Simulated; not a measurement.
# Li_Zn (0) in a 72-atom cell of ZnO (P6_3mc), part 2 of 2

Aim: the structure, spin and electronic states of Li_Zn in ZnO (P6_3mc) with charge 0. The model is a cell of 72 host atoms with 1 Zn taken out and 1 Li put in.

Plane-wave PAW DFT, r2SCAN; relaxation and single points of a defect supercell.

So far: The structure; Geometry, r2SCAN.

### 3. Single point

Level of this step: plane-wave PAW DFT, r2SCAN; single point of a neutral defect supercell on the structure relaxed with r2SCAN; PAW set soft_1.

Defect states can disperse in a cell of this size, so the energy is taken again at a 2×2×2 shifted mesh, on the relaxed structure. This run also reports how far each state near the gap is spread, and the spin density at the nuclei.

The sampling is now a 2×2×2 shifted mesh.

q0_M1.point/input.yaml

```yaml
crystal:
  checkpoint: "../q0_M1.relax.run"
  host: checkpoint
basis:
  ecutwfc: 500
  xc_grid: 2
hamiltonian:
  xc: r2scan
  pseudopotentials: { kind: paw, paw: { folder: soft_1 } }
kpoints:
  mp_grid: { grid: [2, 2, 2], shift: [0.5, 0.5, 0.5] }
magnetization:
  spin_polarized: true
  initial_magnetization: 1
  spin_locking: { lock_magnetization: hard }
scf:
  occupations: { method: fermi_dirac, width: 0.01 }
  max_iter: 100
output:
  forces: true
  eigenvalues: true
  charged_corrections:
    epsilon: [5.3, 5.3, 5.34]
    static_epsilon: [10.07, 10.07, 10.93]
    defect_position: [0.444444, 0.555556, 0.500209]
  eigenstates: { localisation: true }
  populations: true
  efg: {}
checkpoint:
  read: "../q0_M1.relax.run"
  write: "../q0_M1.point.run"
  compress: false
  write_wavefunctions: false
  write_every: 100000
```

On the command line:

```sh
dft run input.yaml --threads 4 --pin off --max-ram 15073MiB --backend cpu --events-out ev --progress --plain --runs-dir out
```

Numbers of over 12 decimals in the logs are rounded to 6 here.

Output:

```text
[...]
crystal.checkpoint: the structure is that of <dir>, a `relax` run, at its step 6: its result, under r2scan at a charge of 0 e; 72 atoms read, 0 with a starting moment; crystal.structure_sha256 for this input is
[...]
Crystal: 72 atoms, lattice volume = 850.248 Å³
Basis set: ecut = 500 eV, 21561 PW (Γ), exchange–correlation on 144×144×160 points (8 copies of the dense FFT grid, shifted against one another)
Bands: 392, of which v1, the nominal top of the filled ones, is band 320 counted from 1 (319 counted from 0)
Symmetry: 1 space group operations
[...]
k-points: 4 of 8 (time reversal used)
[...]
Stability of the state it starts from, as read at its close in the collinear treatment: not read, because the mixer in use, unlike msr1, does not test its closes by its own steps (another_mixer); its run was given moments
Starting moments: Σ|m| = 1 μB on 72 of 72 sites; this step starts from the density that it was given
[...]
SCF iter  11: F=-137096.261607 eV  HF=-137096.261607 eV  |F-HF|=4.28e-9  |Δ(HF+E_count)|=   1.45e-7  Δρ=1.28e-6 (↑1.15e-6 ↓1.28e-6)  dr2=3.53e-8  dr2_τ=2.10e-10  dr2_m=3.20e-10  M=1.000 μB ∫|m|=1.223 μB  ethr=1.56e-11  ⟨swp⟩=3.0  Hψ=8153  notcnv=0
SCF 1 converged in 11 iterations: F = -137096.261607 eV  dr2 = 3.53e-8
[...]
this state was not tested for a lower state beside it, because the mixer in use, unlike msr1, does not test its closes by its own steps (another_mixer; see scf.mixing.algorithm and scf.lower_state_search)
SCF converged after 11 iterations
Magnetization: 1.0000 μB (320.0000 up, 319.0000 down)
Absolute magnetization: 1.2288 μB (∫|ρ↑−ρ↓|, with the PAW one-centre terms)
[...]
Per-site moments (μB) at R_I (Å): [(0.00592741, 0.812202), (0.00532491, 0.810739), (0.025917, 0.810920), [... 69 left out ...]
Free energy (F): -137096.261607 eV
[...]
Internal energy: -137096.257256 eV  (E = F + TS)
E sigma→0 (E₀):  -137096.259431 eV
Entropy (-TS):   -0.004351 eV (-0.060 meV/atom)
Fermi energy:    6.581561 (↑ 7.701620, ↓ 6.561167) eV
[...]
--- Forces (eV/Å), atoms counted from 1 ---
  atom   1  Zn     0.02601480    -0.00457531     0.01388025
  atom   2  Zn     0.00715732     0.00523310     0.01354708
  [... 6 atoms left out ...]
  atom   9  Zn     0.01564136     0.00234247     0.00881395
  [... 1 atom left out ...]
  atom  11  O      0.01213868    -0.04067344     0.00700195
  [... 1 atom left out ...]
  atom  13  Zn    -0.00827343     0.02745016     0.00570466
  [... 19 atoms left out ...]
  atom  33  Zn     0.02505735    -0.00902881     0.03133495
  [... 1 atom left out ...]
  atom  35  O     -0.02622130     0.01091675    -0.00300014
  [... 2 atoms left out ...]
  atom  38  Li     0.03223089    -0.02172550    -0.02220550
  [... 1 atom left out ...]
  atom  40  O     -0.01349367     0.00207484     0.01315080
  atom  41  Zn     0.00428703    -0.00838628     0.01522121
  [... 1 atom left out ...]
  atom  43  O      0.04294634     0.01009861     0.00416331
  [... 1 atom left out ...]
  atom  45  Zn    -0.02550716     0.00376813     0.00034348
  [... 27 atoms left out ...]
  max |Σ_I F_I| component: 1.10e-2 eV/Å
--- PAW observables at the nuclei: V_zz in 10²¹ V/m², potentials from the cell's mean, atoms counted from 1 ---
  [... 16 lines on atoms farther from the defect left out ...]
  atom   9  Zn V_zz =    -2.157834   η = 0.3404   by run symmetry: allowed
            electrostatic potential = -3945.556961 V   contact ρ = 169865.856193 e/Å³   contact ρ_s (e/Å³): all electrons -0.164036, valence -0.151722
  [... 2 lines on atoms farther from the defect left out ...]
  atom  11  O  V_zz =    -4.372627   η = 0.0607   by run symmetry: allowed
[...]
atom  13  Zn V_zz =    -2.494444   η = 0.4514   by run symmetry: allowed
[...]
atom  33  Zn V_zz =    -2.211447   η = 0.4259   by run symmetry: allowed
[...]
atom  35  O  V_zz =    -4.681685   η = 0.1314   by run symmetry: allowed
[...]
atom  38  Li V_zz =    +0.005552   η = 0.2002   by run symmetry: allowed
[...]
atom  40  O  V_zz =    -4.976848   η = 0.0755   by run symmetry: allowed
[...]
atom  41  Zn V_zz =    -2.137111   η = 0.3700   by run symmetry: allowed
[...]
atom  43  O  V_zz =    -4.374474   η = 0.0588   by run symmetry: allowed
[...]
atom  45  Zn V_zz =    -2.521709   η = 0.4090   by run symmetry: allowed
[...]
--- Band table (eV; the first three rows and the last of 8) ---
[...]
[... further k-points left out ...]
--- Löwdin populations: 72 sites ---
  site symbol       q [e]    m [muB]
     0     Zn     10.5158     0.0028
     1     Zn     10.5151     0.0025
  [... 6 atoms left out ...]
     8     Zn     10.5118     0.0045
  [... 1 atom left out ...]
    10      O      7.2832     0.0461
  [... 1 atom left out ...]
    12     Zn     10.5094     0.0051
  [... 19 atoms left out ...]
    32     Zn     10.5116     0.0045
  [... 1 atom left out ...]
    34      O      7.2825     0.0470
  [... 2 atoms left out ...]
    37     Li      2.3070    -0.0017
  [... 1 atom left out ...]
    39      O      7.2872     0.0386
    40     Zn     10.5117     0.0045
  [... 1 atom left out ...]
    42      O      7.2833     0.0461
  [... 1 atom left out ...]
    44     Zn     10.5094     0.0051
  [... 27 atoms left out ...]
  spilling = 0.009145 (of n_electrons = 639.000000)
```

The job ended after 6.1 min (4 threads of Arm Neoverse V2, shared host; peak memory 8.2 GiB).

Under r2SCAN at a 2×2×2 shifted mesh the largest force component on this structure is 0.04 eV/Å.

States next to the filling edge at the first k-point, on the run's own zero (eigenstates.tsv). The participation number counts the atoms that a state is spread over, of 72; bands count from 0.

```
spin  band  energy (eV)  occupation  participation  largest share on  share
down   314        6.292        1.00           56.7               O40   0.04
down   315        6.306        1.00           45.9               O40   0.04
down   316        6.320        1.00           54.9               O35   0.04
down   317        6.346        1.00           50.1               O11   0.05
down   318        6.471        1.00           53.5               O40   0.04
down   319        6.544        0.84           52.2               O35   0.05
down   320        9.406        0.00           70.3               O55   0.02
down   321       10.243        0.00           59.0               O63   0.02
down   322       10.328        0.00           58.2              Zn34   0.03
down   323       10.574        0.00           68.1               O55   0.02
down   324       11.163        0.00           56.6               O27   0.03
  up   314        6.252        1.00           58.6               O40   0.04
  up   315        6.266        1.00           48.8               O40   0.04
  up   316        6.275        1.00           57.3               O11   0.03
  up   317        6.294        1.00           54.4               O11   0.04
  up   318        6.429        1.00           54.9               O40   0.04
  up   319        6.498        1.00           56.0               O35   0.04
  up   320        9.384        0.00           70.4               O55   0.02
  up   321       10.223        0.00           59.0               O63   0.02
  up   322       10.308        0.00           58.3              Zn34   0.03
  up   323       10.554        0.00           68.1               O55   0.02
  up   324       11.145        0.00           56.6               O27   0.03
```

Löwdin populations of the atoms near the centre, and their excess over far atoms of the same element, which can also hold differences between inequivalent host sites (the log counts sites from 0):

```
atom  distance from the centre (Å)  electrons  excess
Li38                          0.01      2.307       -
 O11                          1.97      7.283  -0.023
 O43                          1.98      7.283  -0.023
 O40                          1.99      7.287  -0.019
 O35                          1.99      7.283  -0.024
Zn13                          3.15     10.509  -0.005
 Zn9                          3.16     10.512  -0.003
Zn45                          3.16     10.509  -0.005
```

The atoms' spheres hold 1.05 of the 1 μB, none over 0.04 μB.

Contact couplings A = (2/3) μ0 ge μB gN μN ρs / (2S h), for each element's most abundant magnetic isotope:

```
atom  isotope  distance from the centre (Å)  contact spin density (e/Å³)  A (MHz)
Zn30     67Zn                          3.21                       -0.208     -8.6
Zn62     67Zn                          3.21                       -0.208     -8.6
 Zn6     67Zn                          3.20                       -0.207     -8.6
Zn70     67Zn                          3.20                       -0.207     -8.6
Zn14     67Zn                          3.19                       -0.200     -8.3
Zn46     67Zn                          3.20                       -0.200     -8.3
Zn13     67Zn                          3.15                       -0.176     -7.3
Zn45     67Zn                          3.16                       -0.176     -7.3
Zn22     67Zn                          5.60                       -0.172     -7.1
Zn37     67Zn                          3.17                       -0.169     -7.0
```

From the caveats of place-levels on the r2SCAN run of this state at a 2×2×2 shifted mesh, each cut to its opening words:

- charge 0 (1 μB): its moments are held at its close (magnetization.spin_locking), by a field of 0.020 eV a Bohr magneton, and its energy and levels are of the state that this [...]
- charge 0 (1 μB): flagged: stability check not made

### 4. Summary of results

| Quantity | Value |
| --- | --- |
| charge | 0 |
| total moment | 1.00 μB, locked in the input |
| energy gained in the first finished relaxation of this state as set up | 1.08 eV, from the randomly displaced start |
| largest displacement from the ideal sites | 0.05 Å |
| neighbours of Li38 | O 1.97, O 1.98, O 1.98, O 1.99, Zn 3.15, Zn 3.15, Zn 3.16, Zn 3.17, Zn 3.17, Zn 3.17, Zn 3.20, Zn 3.20, Zn 3.20, Zn 3.20 Å |
| move of Li38 off its site | 0.01 Å |
| states at the filling edge | filled in part |

At charge 0 the cell relaxes by 1.08 eV from its start (a figure that depends in part on that start) in its first finished relaxation; after the last one (r2SCAN) atoms stand up to 0.05 Å from the ideal sites. place-levels (r2SCAN) holds charge 0 at 1 μB, and puts (+1/0) at 0.00 eV (with band filling) and (0/−1) at 0.09 eV above the valence top, with a gap of 1.23 eV. The energy fell by 1.079 eV from the randomly displaced start; against the sites as typed, Zn45 ends farthest off, by 0.05 Å, once the mean shift is taken out. Under r2SCAN at a 2×2×2 shifted mesh, some levels at the filling edge are filled in part, under a smearing of 0.01 eV. Under r2SCAN the spin or a carrier reads as spread out; as far as it is, those hyperfine couplings shrink as the cell grows and aren't those of a centre alone. Keep in mind: r2SCAN makes the gap too small and tends to spread out bound carriers.

[Logs are printed without paths, hosts, clocks, repeated set-up lines and the standing remarks that a program may print on its own settings, such as how far it seeks lower states.]

[Hosts, paths, dates, database ids (printed as entryN), source tags and the programs' standing remarks are cut or masked in the printed files.]

[A defect's name tells the site on which it was built; relaxed atoms can leave that site.]

[For some hosts the program warned that the k-mesh of the response run may be too coarse for force constants and the static dielectric constant; such warnings are not shown here.]
